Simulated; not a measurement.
**Pt_Si (0) in a 54-atom cell of SiC (F-43m)**

Aim: the structure, spin and electronic states of Pt_Si in SiC (F-43m) with charge 0. The model is a cell of 54 host atoms with 1 Si taken out and 1 Pt put in.

Calculated with an electronic-structure code; plane-wave PAW DFT, r2SCAN; relaxation and single points of a defect supercell.

## 1. The structure

The cell holds 54 atoms: 26 Si, 27 C and 1 Pt. Cell: a = 9.242 Å, b = 9.242 Å, c = 9.242 Å, α = 60.0°, β = 60.0°, γ = 60.0°. It derives from SiC (space group F-43m). Nearest the centre at fractional (0.333, 0.667, 0.667): Pt35 at 0.00 Å, C30 at 1.89 Å, C34 at 1.89 Å, C36 at 1.89 Å, C18 at 1.89 Å, Si25 at 3.08 Å, Si23 at 3.08 Å, Si13 at 3.08 Å.

Screening for the image-charge correction: ε∞ = 7.06, ε0 = 10.43, computed on the host (DFPT, PBEsol, on the r2SCAN cell), and a cell off the functional's own equilibrium shifts the ionic part.

The cell's shortest repeat is 9.2 Å.

## 2. Geometry, r2SCAN

Each atom starts 0.05 Å or so off its site in a random direction: a symmetric start keeps its symmetry, and would miss off-centre moves and Jahn–Teller distortions. Forces are taken on a 2×2×2 shifted mesh.

Input file q0.relax/input.yaml:

```yaml
crystal:
  lattice:
    - [0.0, 6.53488873, 6.53488873]
    - [6.53488873, 0.0, 6.53488873]
    - [6.53488873, 6.53488873, 0.0]
  atoms:
    - { symbol: Si, position: [0.0, 0.0, 0.0] }
    - { symbol: C, position: [0.08333333, 0.08333333, 0.08333333] }
    - { symbol: Si, position: [0.0, 0.0, 0.33333333] }
    - { symbol: C, position: [0.08333333, 0.08333333, 0.41666667] }
    - { symbol: Si, position: [0.0, 0.0, 0.66666667] }
    - { symbol: C, position: [0.08333333, 0.08333333, 0.75] }
    - { symbol: Si, position: [0.0, 0.33333333, 0.0] }
    - { symbol: C, position: [0.08333333, 0.41666667, 0.08333333] }
    - { symbol: Si, position: [0.0, 0.33333333, 0.33333333] }
    - { symbol: C, position: [0.08333333, 0.41666667, 0.41666667] }
    - { symbol: Si, position: [0.0, 0.33333333, 0.66666667] }
    - { symbol: C, position: [0.08333333, 0.41666667, 0.75] }
    - { symbol: Si, position: [0.0, 0.66666667, 0.0] }
    - { symbol: C, position: [0.08333333, 0.75, 0.08333333] }
    - { symbol: Si, position: [0.0, 0.66666667, 0.33333333] }
    - { symbol: C, position: [0.08333333, 0.75, 0.41666667] }
    - { symbol: Si, position: [0.0, 0.66666667, 0.66666667] }
    - { symbol: C, position: [0.08333333, 0.75, 0.75] }
    - { symbol: Si, position: [0.33333333, 0.0, 0.0] }
    - { symbol: C, position: [0.41666667, 0.08333333, 0.08333333] }
    - { symbol: Si, position: [0.33333333, 0.0, 0.33333333] }
    - { symbol: C, position: [0.41666667, 0.08333333, 0.41666667] }
    - { symbol: Si, position: [0.33333333, 0.0, 0.66666667] }
    - { symbol: C, position: [0.41666667, 0.08333333, 0.75] }
    - { symbol: Si, position: [0.33333333, 0.33333333, 0.0] }
    - { symbol: C, position: [0.41666667, 0.41666667, 0.08333333] }
    - { symbol: Si, position: [0.33333333, 0.33333333, 0.33333333] }
    - { symbol: C, position: [0.41666667, 0.41666667, 0.41666667] }
    - { symbol: Si, position: [0.33333333, 0.33333333, 0.66666667] }
    - { symbol: C, position: [0.41666667, 0.41666667, 0.75] }
    - { symbol: Si, position: [0.33333333, 0.66666667, 0.0] }
    - { symbol: C, position: [0.41666667, 0.75, 0.08333333] }
    - { symbol: Si, position: [0.33333333, 0.66666667, 0.33333333] }
    - { symbol: C, position: [0.41666667, 0.75, 0.41666667] }
    - { symbol: Pt, position: [0.33333333, 0.66666667, 0.66666667] }
    - { symbol: C, position: [0.41666667, 0.75, 0.75] }
    - { symbol: Si, position: [0.66666667, 0.0, 0.0] }
    - { symbol: C, position: [0.75, 0.08333333, 0.08333333] }
    - { symbol: Si, position: [0.66666667, 0.0, 0.33333333] }
    - { symbol: C, position: [0.75, 0.08333333, 0.41666667] }
    - { symbol: Si, position: [0.66666667, 0.0, 0.66666667] }
    - { symbol: C, position: [0.75, 0.08333333, 0.75] }
    - { symbol: Si, position: [0.66666667, 0.33333333, 0.0] }
    - { symbol: C, position: [0.75, 0.41666667, 0.08333333] }
    - { symbol: Si, position: [0.66666667, 0.33333333, 0.33333333] }
    - { symbol: C, position: [0.75, 0.41666667, 0.41666667] }
    - { symbol: Si, position: [0.66666667, 0.33333333, 0.66666667] }
    - { symbol: C, position: [0.75, 0.41666667, 0.75] }
    - { symbol: Si, position: [0.66666667, 0.66666667, 0.0] }
    - { symbol: C, position: [0.75, 0.75, 0.08333333] }
    - { symbol: Si, position: [0.66666667, 0.66666667, 0.33333333] }
    - { symbol: C, position: [0.75, 0.75, 0.41666667] }
    - { symbol: Si, position: [0.66666667, 0.66666667, 0.66666667] }
    - { symbol: C, position: [0.75, 0.75, 0.75] }
  host:
    repeats: [3, 3, 3]
    atoms:
      - { symbol: Si, position: [0.0, 0.0, 0.0] }
      - { symbol: C, position: [0.25, 0.25, 0.25] }
basis:
  ecutwfc: 500
  xc_grid: 2
hamiltonian:
  xc: r2scan
  pseudopotentials: { kind: paw, paw: { folder: soft_1 } }
kpoints:
  mp_grid: { grid: [2, 2, 2], shift: [0.5, 0.5, 0.5] }
scf:
  occupations: { method: fixed }
  max_iter: 100
output:
  forces: true
  charged_corrections:
    epsilon: 7.06
    static_epsilon: 10.43
    defect_position: [0.333333, 0.666667, 0.666667]
relax:
  f_tol: 0.02
  max_steps: 80
  random_displacement: { amplitude: 0.05, seed: 3929 }
checkpoint:
  write: "../q0.relax.run"
  compress: false
  write_wavefunctions: true
  write_every: 100000
```

The run is started by

```sh
dft run input.yaml --threads 4 --pin off --max-ram 7536MiB --backend cpu --events-out ev --progress --plain --runs-dir out
```

Numbers of over 12 decimals in the logs are rounded to 6 here.

The log of the run:

```text
[... repeated set-up lines and file paths are left out, and long positions are rounded to six places ...]
Engine: dft, aarch64-unknown-linux-gnu
Pseudopotentials: kind: paw
Pseudopotential: Si, paw, valence charge 4, recommended cutoff 500 eV (meta_gga), soft_1/Si.paw
Pseudopotential: C, paw, valence charge 4, recommended cutoff 500 eV (meta_gga), soft_1/C.paw
Pseudopotential: Pt, paw, valence charge 18, recommended cutoff 500 eV (meta_gga), soft_1/Pt.paw
Functional definition: r2SCAN
  parameter k0 = 0.174
  parameter k1 = 0.065
  parameter a1 = 4.9479
  exchange = r2scan_x(k0 = k0, k1 = k1, a1 = a1)
  correlation = r2scan_c
Crystal: 54 atoms, lattice volume = 558.142 Å³
Basis set: ecut = 500 eV, 14163 PW (Γ), exchange–correlation on 144×144×144 points (8 copies of the dense FFT grid, shifted against one another)
Bands: 169, of which v1, the nominal top of the filled ones, is band 115 counted from 1 (114 counted from 0)
Symmetry: 1 space group operations
k-points: 4 of 8 (time reversal used)
Non-local potential: Si, projectors of the file, l = 0: 2, l = 1: 2, l = 2: 1
Non-local potential: C, projectors of the file, l = 0: 2, l = 1: 2, l = 2: 1
Non-local potential: Pt, projectors of the file, l = 0: 3, l = 1: 2, l = 2: 2, l = 3: 1
PAW form: soft (Blöchl's): semilocal exchange-correlation on the pseudo side does not see the compensation charge
PAW frozen core: Si, regenerated for the run's functional (the file was generated under x = pbe(κ = 0.804, μ = 0.219515), c = pbe(β = 0.066725))
PAW frozen core: C, regenerated for the run's functional (the file was generated under x = pbe(κ = 0.804, μ = 0.219515), c = pbe(β = 0.066725))
PAW frozen core: Pt, regenerated for the run's functional (the file was generated under x = pbe(κ = 0.804, μ = 0.219515), c = pbe(β = 0.066725))
PAW one-centre angular grid: Si, 302 points (default); XC on 160 Gauss nodes
PAW one-centre angular grid: C, 302 points (default); XC on 219 of its mesh's 2255 points in the sphere
PAW one-centre angular grid: Pt, 590 points (default); XC on 160 Gauss nodes
Initial density: superposition of atomic densities (chi_scale 0.1, normalization cell, long waves kept (reshape's long-wave potential 0.06 eV rms))
Initial wavefunctions: pseudopotential atomic-orbital guess
Functional: x = r2scan, c = r2scan; τ floored in thin density (d = 2e-4 eV/Å³)
SCF iter   1: F=—  HF=-35991.779218 eV  |F-HF|=—  |Δ(HF+E_count)|=         —  Δρ=1.44e-1  dr2=1.62e2  dr2_τ=1.59e1  ethr=3.10e-3  ⟨swp⟩=5.0  Hψ=2342  notcnv=0  defer=208
preconditioner: auto → Resta (q_TF=auto, 2.354 Å⁻¹)  ε∞=4.1  [insulator: Δε(μ)=0.080 eV  Ē_g=13.373 eV  n_scr=112 (ndim 8)  ℏωp=23.4 eV  f_vac=0.000  ε∞_Penn≈4.1]
SCF iter   2: F=—  HF=-35958.001657 eV  |F-HF|=—  |Δ(HF+E_count)|=    3.38e1  Δρ=5.77e-2  dr2=2.14e1  dr2_τ=5.64e0  ethr=3.10e-3  ⟨swp⟩=4.2  Hψ=1634  notcnv=0  defer=208
SCF iter   3: F=—  HF=-35956.641411 eV  |F-HF|=—  |Δ(HF+E_count)|=    1.36e0  Δρ=2.83e-2  dr2=3.74e0  dr2_τ=6.39e-1  ethr=3.10e-3  ⟨swp⟩=3.8  Hψ=1196  notcnv=0  defer=208
SCF iter   4: F=—  HF=-35957.097288 eV  |F-HF|=—  |Δ(HF+E_count)|=   4.56e-1  Δρ=1.05e-2  dr2=4.17e-1  dr2_τ=2.87e-2  ethr=1.63e-3  ⟨swp⟩=3.0  Hψ=1096  notcnv=0  defer=208
SCF iter   5: F=—  HF=-35957.177504 eV  |F-HF|=—  |Δ(HF+E_count)|=   8.02e-2  Δρ=1.13e-3  dr2=6.28e-3  dr2_τ=7.35e-4  ethr=1.81e-4  ⟨swp⟩=3.0  Hψ=941  notcnv=0  defer=208
SCF iter   6: F=—  HF=-35957.178697 eV  |F-HF|=—  |Δ(HF+E_count)|=   1.19e-3  Δρ=4.22e-4  dr2=1.24e-3  dr2_τ=1.47e-4  ethr=2.73e-6  ⟨swp⟩=2.0  Hψ=1001  notcnv=0  defer=208
SCF iter   7: F=—  HF=-35957.178750 eV  |F-HF|=—  |Δ(HF+E_count)|=   5.28e-5  Δρ=1.06e-4  dr2=7.38e-5  dr2_τ=7.97e-6  ethr=5.38e-7  ⟨swp⟩=2.0  Hψ=910  notcnv=0  defer=208
SCF iter   8: F=-35957.178753 eV  HF=-35957.178754 eV  |F-HF|=7.83e-7  |Δ(HF+E_count)|=   4.19e-6  Δρ=3.03e-5  dr2=5.43e-6  dr2_τ=5.55e-7  ethr=4.35e-9  ⟨swp⟩=5.0  Hψ=2335  notcnv=0
SCF 1 converged in 8 iterations: F = -35957.178753 eV  dr2 = 5.43e-6
  greatest PAW one-centre occupation: 1.000 electrons in one spin orbital (limit 2), on the Pt atom at site 34 (counted from 0), in its partial waves of l = 0
relax step   1: F+E_penalty+E_count = -35957.17875316 eV  Δ(F+E_penalty+E_count) = +0.000e0 eV  max|allowed force component| = 3.960e0 eV/Å  Δτ_max = 0.0000 Å  (8 SCF iters, dr2 threshold 1.00e-5 eV, accepted)
[... the SCF cycles and remarks between the steps are left out from here to the last step ...]
relax step   2: F+E_penalty+E_count = -35959.52082804 eV  Δ(F+E_penalty+E_count) = -2.342e0 eV  max|allowed force component| = 1.455e0 eV/Å  Δτ_max = 0.1436 Å  (6 SCF iters, dr2 threshold 1.00e-4 eV, accepted)
relax step   3: F+E_penalty+E_count = -35960.03486337 eV  Δ(F+E_penalty+E_count) = -5.140e-1 eV  max|allowed force component| = 1.163e-1 eV/Å  Δτ_max = 0.0644 Å  (6 SCF iters, dr2 threshold 1.00e-4 eV, accepted)
relax step   4: F+E_penalty+E_count = -35960.02563578 eV  Δ(F+E_penalty+E_count) = +9.228e-3 eV  max|allowed force component| = 2.621e-1 eV/Å  Δτ_max = 0.0394 Å  (7 SCF iters, dr2 threshold 8.45e-7 eV, rejected (line search))
SCF iter   1: F=—  HF=-35959.967638 eV  |F-HF|=—  |Δ(HF+E_count)|=         —  Δρ=2.06e-3  dr2=1.57e-2  dr2_τ=1.86e-1  ethr=6.67e-5  ⟨swp⟩=6.0  Hψ=1365  notcnv=0  defer=208
SCF iter   2: F=—  HF=-35960.038197 eV  |F-HF|=—  |Δ(HF+E_count)|=   7.06e-2  Δρ=1.34e-3  dr2=6.20e-3  dr2_τ=3.55e-4  ethr=6.84e-6  ⟨swp⟩=3.0  Hψ=1184  notcnv=0  defer=208
SCF iter   3: F=—  HF=-35960.037944 eV  |F-HF|=—  |Δ(HF+E_count)|=   2.53e-4  Δρ=4.21e-4  dr2=7.99e-4  dr2_τ=1.63e-4  ethr=2.69e-6  ⟨swp⟩=2.2  Hψ=954  notcnv=0  defer=208
SCF iter   4: F=—  HF=-35960.038015 eV  |F-HF|=—  |Δ(HF+E_count)|=   7.10e-5  Δρ=1.58e-4  dr2=2.02e-4  dr2_τ=3.71e-5  ethr=3.47e-7  ⟨swp⟩=2.0  Hψ=957  notcnv=0  defer=208
SCF iter   5: F=—  HF=-35960.037975 eV  |F-HF|=—  |Δ(HF+E_count)|=   3.96e-5  Δρ=6.51e-5  dr2=2.90e-5  dr2_τ=5.01e-6  ethr=8.78e-8  ⟨swp⟩=2.0  Hψ=945  notcnv=0  defer=191
SCF iter   6: F=—  HF=-35960.037747 eV  |F-HF|=—  |Δ(HF+E_count)|=   2.28e-4  Δρ=2.32e-5  dr2=2.53e-6  dr2_τ=3.09e-7  ethr=1.26e-8  ⟨swp⟩=2.0  Hψ=753  notcnv=0  defer=187
SCF iter   7: F=—  HF=-35960.037747 eV  |F-HF|=—  |Δ(HF+E_count)|=   6.99e-7  Δρ=6.11e-6  dr2=1.46e-7  dr2_τ=9.60e-9  ethr=1.10e-9  ⟨swp⟩=2.0  Hψ=864  notcnv=0  defer=187
SCF iter   8: F=-35960.037747 eV  HF=-35960.037747 eV  |F-HF|=2.12e-9  |Δ(HF+E_count)|=   1.12e-7  Δρ=1.21e-6  dr2=6.59e-9  dr2_τ=6.64e-10  ethr=4.35e-11  ⟨swp⟩=4.8  Hψ=2039  notcnv=0
SCF 5 converged in 8 iterations: F = -35960.037747 eV  dr2 = 6.59e-9
relax step   5: F+E_penalty+E_count = -35960.03774740 eV  Δ(F+E_penalty+E_count) = -2.884e-3 eV  max|allowed force component| = 1.320e-2 eV/Å  Δτ_max = 0.0092 Å  (8 SCF iters, accepted)
NSCF: frozen V_eff on 4 k-points
the band table was solved once a step of the walk had ended and its energy, with any forces and stress, was formed, with the checks that follow a solve (3888 applications of the Hamiltonian). They found nothing against the state; [...]
iter 1 solved again at ethr=2.87e-12 eV; its pass at ethr=3.10e-3 eV (dr2=6.60e-9 eV) is discarded
SCF iter   1: F=—  HF=-35960.037747 eV  |F-HF|=—  |Δ(HF+E_count)|=         —  Δρ=1.21e-6  dr2=6.60e-9  dr2_τ=6.65e-10  ethr=2.87e-12  ⟨swp⟩=2.0  Hψ=2342  notcnv=0
SCF iter   2: F=-35960.037747 eV  HF=-35960.037747 eV  |F-HF|=1.75e-9  |Δ(HF+E_count)|=   2.36e-9  Δρ=6.78e-7  dr2=1.70e-9  dr2_τ=1.09e-10  ethr=2.87e-12  ⟨swp⟩=3.0  Hψ=1487  notcnv=0
SCF 6 converged in 2 iterations: F = -35960.037747 eV  dr2 = 1.70e-9
NSCF: frozen V_eff on 4 k-points
the band table was solved once a step of the walk had ended and its energy, with any forces and stress, was formed, with the checks that follow a solve (2495 applications of the Hamiltonian). They found nothing against the state; [...]
SCF converged after 2 iterations
Free energy (F): -35960.037747 eV
Harris-Foulkes:  -35960.037747 eV  (|F-HF|=1.75e-9)
Internal energy: -35960.037747 eV  (E = F + TS)
E sigma→0 (E₀):  -35960.037747 eV
Fermi energy:    11.134433 eV
--- Per-component energies (eV) ---
  E_band       = 361.673074
  E_kinetic    = 4169.303515
  E_local      = -5762.525980  (includes V_loc(G=0)·N_el)
  E_nonlocal   = 1376.329282
  E_hartree    = 2213.681906
  E_xc         = -2906.590641
  E_vxc        = -3430.296122  (∫ρ·V_xc dr)
  E_paw        = -25730.317531  (= ΣΔE_a)
  E_vpaw       = -584.423811  (= ΣTr[D̂ρ^β])
  E_aug_tail   = 0.001136  (compensation charges beyond the density's cutoff)
  E_vtau       = 165.920814  (kinetic-family band-sum trace: ∫τ·v_τ [+ j·A + Jᵃ·Aᵃ] dr)
  E_ewald      = -9317.031662
  E_core_change = -2.887772  (= ΣΔE_core)
  E_smearing   = -0.000000  (= −TS)
  E_closure    = -0.000000  (closes the sum)
  Σ components = -35960.037747   (vs F -35960.037747, Δ=0.00e0)
--- Forces (eV/Å), atoms counted from 1 ---
  atom   1  Si     0.01129162    -0.00153991    -0.00117675
  atom   2  C     -0.00031894    -0.00212075    -0.00382993
  [... 2 atoms left out ...]
  atom   5  Si     0.00020407     0.00172101     0.00664594
  [... 7 atoms left out ...]
  atom  13  Si     0.00181508    -0.00252814    -0.00748942
  [... 4 atoms left out ...]
  atom  18  C      0.00669879    -0.00034566    -0.00221703
  [... 4 atoms left out ...]
  atom  23  Si     0.00405072    -0.00449617     0.00386442
  [... 6 atoms left out ...]
  atom  30  C     -0.01187045     0.00499404    -0.01015795
  atom  31  Si     0.00343847     0.00828947    -0.00145715
  [... 2 atoms left out ...]
  atom  34  C     -0.01028741    -0.00029432    -0.00716204
  atom  35  Pt     0.01326530    -0.00070755     0.00329022
  atom  36  C      0.00850601    -0.00587044    -0.00786633
  [... 16 atoms left out ...]
  atom  53  Si    -0.00291536     0.00989810     0.00174790
  [... 1 atom left out ...]
  max |Σ_I F_I| component: 3.80e-3 eV/Å
--- Band table (eV) ---
  k-point 0: bands = ["-90.7327", "-44.3373", "-44.2991", "-44.2969", [... 161 left out ...] "18.5663", "18.7055", "18.7793", "18.8185"]
  k-point 1: bands = ["-90.7327", "-44.3373", "-44.2991", "-44.2969", [... 161 left out ...] "18.4002", "18.4259", "18.4627", "18.5903"]
  [... further k-points left out ...]
--- Relaxed structure (5 steps of the walk, 4 accepted, 0 SCFs on fresh bases) ---
  F+E_penalty+E_count = -35960.03774740 eV   max|allowed force component| = 1.320e-2 eV/Å
  atoms:
    - { symbol: Si, position: [-8.386115793098184e-6, -0.000571, 5.147063372877236e-5] }
    - { symbol: C, position: [0.083457, 0.082745, 0.083375] }
    [... 2 atoms left out ...]
    - { symbol: Si, position: [-0.000888, 0.002023, 0.665929] }
    [... 7 atoms left out ...]
    - { symbol: Si, position: [-0.000846, 0.665321, 0.002628] }
    [... 4 atoms left out ...]
    - { symbol: C, position: [0.061445, 0.757172, 0.757763] }
    [... 4 atoms left out ...]
    - { symbol: Si, position: [0.332498, 0.001503, 0.665850] }
    [... 6 atoms left out ...]
    - { symbol: C, position: [0.424410, 0.394249, 0.757886] }
    - { symbol: Si, position: [0.332470, 0.665217, 0.002132] }
    [... 2 atoms left out ...]
    - { symbol: C, position: [0.424411, 0.757312, 0.394798] }
    - { symbol: Pt, position: [0.332582, 0.665232, 0.665868] }
    - { symbol: C, position: [0.423208, 0.755788, 0.756422] }
    [... 16 atoms left out ...]
    - { symbol: Si, position: [0.668808, 0.665219, 0.665819] }
    [... 1 atom left out ...]
```

Elapsed: 2.1 min, on 4 threads of Arm Neoverse V2, shared host; peak memory 2.9 GiB; 8.4 min of CPU time.

Step by step:

```tsv
step	energy less that of the first step (eV)	largest force component (eV/Å)
1	0.0000	3.9603
2	-2.3421	1.4553
3	-2.8561	0.1163
4	-2.8469	0.2621
5	-2.8590	0.0132
```

Relaxation step 4 was tried and not accepted.

The atoms that moved most (Å, from the sites as typed, ahead of the random displacement, the mean shift of all atoms taken out):

```tsv
atom	dx	dy	dz	length
C34	-0.092	-0.093	0.102	0.166
C18	0.101	-0.093	-0.092	0.165
C30	-0.091	0.102	-0.092	0.165
C36	0.083	0.085	0.084	0.146
Si17	-0.008	-0.014	-0.013	0.021
Si25	0.012	0.012	-0.011	0.020
Si29	-0.013	-0.007	-0.013	0.020
Si33	-0.013	-0.013	-0.007	0.020
```

The largest force component ends at 0.0132 eV/Å, within the tolerance of 0.02 eV/Å. The energy fell by 2.86 eV, counted from the randomly displaced start.

Neighbours of Pt35 at the end:

```tsv
atom	distance (Å)
C30	2.045
C34	2.046
C18	2.046
C36	2.050
Si33	3.084
Si29	3.084
Si17	3.085
Si51	3.096
Si47	3.096
Si21	3.097
Si25	3.097
Si13	3.097
Si5	3.097
Si53	3.107
Si31	3.107
Si23	3.107
```

[end of part 1 of 2]

[Logs are printed without paths, hosts, clocks, repeated set-up lines and the standing remarks that a program may print on its own settings, such as how far it seeks lower states.]

[Hosts, paths, dates, database ids (printed as entryN), source tags and the programs' standing remarks are cut or masked in the printed files.]

[A defect's name tells the site on which it was built; relaxed atoms can leave that site.]

[For some hosts the program warned that the k-mesh of the response run may be too coarse for force constants and the static dielectric constant; such warnings are not shown here.]
